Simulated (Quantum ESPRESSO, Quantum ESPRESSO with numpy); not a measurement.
## MgO: electron mobility, acoustic against temperature, fitted and tested on a withheld row

System: MgO, 1 Mg and 1 O in the cell, space group P-6m2. Cell as run: a = 2.909, b = 2.909, c = 2.657 Å, angles 90.0, 90.0, 120.0°, 2 atoms. From the study “MgO: polar coupling, polarons and model mobilities”.

Method: DFT PBEsol, scalar-relativistic, plane waves, PseudoDojo stringent norm-conserving pseudopotentials (Quantum ESPRESSO 7.5). Settings shared by all rows: cutoff 92 Ry, fixed occupations. The relaxation-time mobilities include in-scattering, computed again from the inputs after a first pass without it. The continuum model cannot tell whether a carrier traps itself on a few atoms, as holes do in many halides and oxides. Two models stand side by side: the polaron model dresses the carrier and counts polar modes alone, while the relaxation-time model keeps the bare mass and adds acoustic and impurity scattering, so their mobilities need not agree. Hellwarth's formula also reads low where kT is well under the phonon energy, by about 3kT/2ħω. These are closed-form models on parabolic, isotropic bands, good for trends.

Models at n = N_ionised = 1e16 cm^-3; no intervalley or optical deformation scattering.

Results; the value marked ? is withheld:

```
temperature (K)  electron mobility, acoustic (cm²/Vs)
            100                                 92300
            150                                 50300
            200                                 32700
            300                                 17800
            400                                 11600
            500                                     ?
            700                                  4990
```

Choose a law, fit it, and give the withheld electron mobility, acoustic (temperature = 500 K).

**Law.** Phonon-limited mobilities often follow a power of the temperature over a limited range, a straight line of ln μ against ln T. Only rows from 200 K up are used. In symbols, ln μ = c0 + c1 ln T, with electron mobility, acoustic in cm²/Vs.

**Fit.** Least squares on 4 rows: the means are 5.88617 for ln T and 9.51403 for ln μ; the sums about the means are Sxx = 0.832076 and Sxy = -1.24824. So c1 = Sxy/Sxx = -1.5001 and c0 = 9.51403 − c1 × 5.88617 = 18.344.

```
temperature (K)    ln T     ln μ  computed      fit  computed − fit
            200  5.2983  10.3951     32700  32729.1           -29.1
            300  5.7038   9.7870     17800  17813.8           -13.8
            400  5.9915   9.3588     11600  11569.8            30.2
            700  6.5511   8.5152      4990   4997.5            -7.5
```

The exponent is c1 = -1.5, so μ goes as T^-1.5 over this range. This recovers the T^(−3/2) law that the deformation-potential formula has built in.

**Prediction.** At temperature = 500 K, ln T = 6.2146, the fit gives ln μ = 9.0215, so the law predicts 8279.0 cm²/Vs. The computed value is 8270 cm²/Vs, 9.0 below the prediction (0.1 % of it). The row lies between fitted rows, so this is an interpolation.

Wall times in the study that this comes from, which may hold more runs than are used here (PBEsol, MgO, 2 atoms, cutoff 92 Ry), on shared hosts:

| program | run | k-mesh | dense mesh | hardware | runs | wall time |
| --- | --- | --- | --- | --- | --- | --- |
| Quantum ESPRESSO's pw.x | SCF | 9×9×6 | – | 4 MPI ranks of Arm Neoverse V1 | 1 | 4.1 s |
| Quantum ESPRESSO's pw.x | cell relaxation | 9×9×8 | – | 4 MPI ranks of Arm Neoverse V1 | 1 | 23 s |
| Quantum ESPRESSO's pw.x | SCF | 9×9×8 | – | 4 MPI ranks of Arm Neoverse V1 | 1 | 5.7 s |
| Quantum ESPRESSO's pw.x | states at fixed density | 18×18×16 | 18×18×16 | 4 MPI ranks of Arm Neoverse V1 | 1 | 18 s |
| Quantum ESPRESSO's pw.x | bands at fixed density | – | – | 4 MPI ranks of Arm Neoverse V1 | 8 | 0.98 to 8.4 s each |
| Quantum ESPRESSO's pw.x | SCF | 6×6×6 | – | 4 MPI ranks of Arm Neoverse V1 | 4 | 2.8 to 3.1 s each |
| Quantum ESPRESSO's pw.x | relaxation of atoms | 6×6×6 | – | 4 MPI ranks of Arm Neoverse V1 | 2 | 4.4 to 8.9 s each |
| Quantum ESPRESSO's ph.x | phonons by linear response | 9×9×8 | – | 4 MPI ranks of Arm Neoverse V1 | 1 | 83 s |
| Quantum ESPRESSO's dynmat.x | zone-centre modes, IR and Raman | 9×9×8 | – | 1 thread of Arm Neoverse V1 | 3 | 0.45 to 0.46 s each |

Each time is that of one step. Some steps read the files of earlier runs, which need not all be listed here.

[Launcher and loader lines and one remark on files are left out of these logs.]

[Logs are printed without paths, hosts, clocks, repeated set-up lines and the standing remarks that a program may print on its own settings, such as how far it seeks lower states.]

[Hosts, paths, dates, database ids (printed as entryN), source tags and the programs' standing remarks are cut or masked in the printed files.]
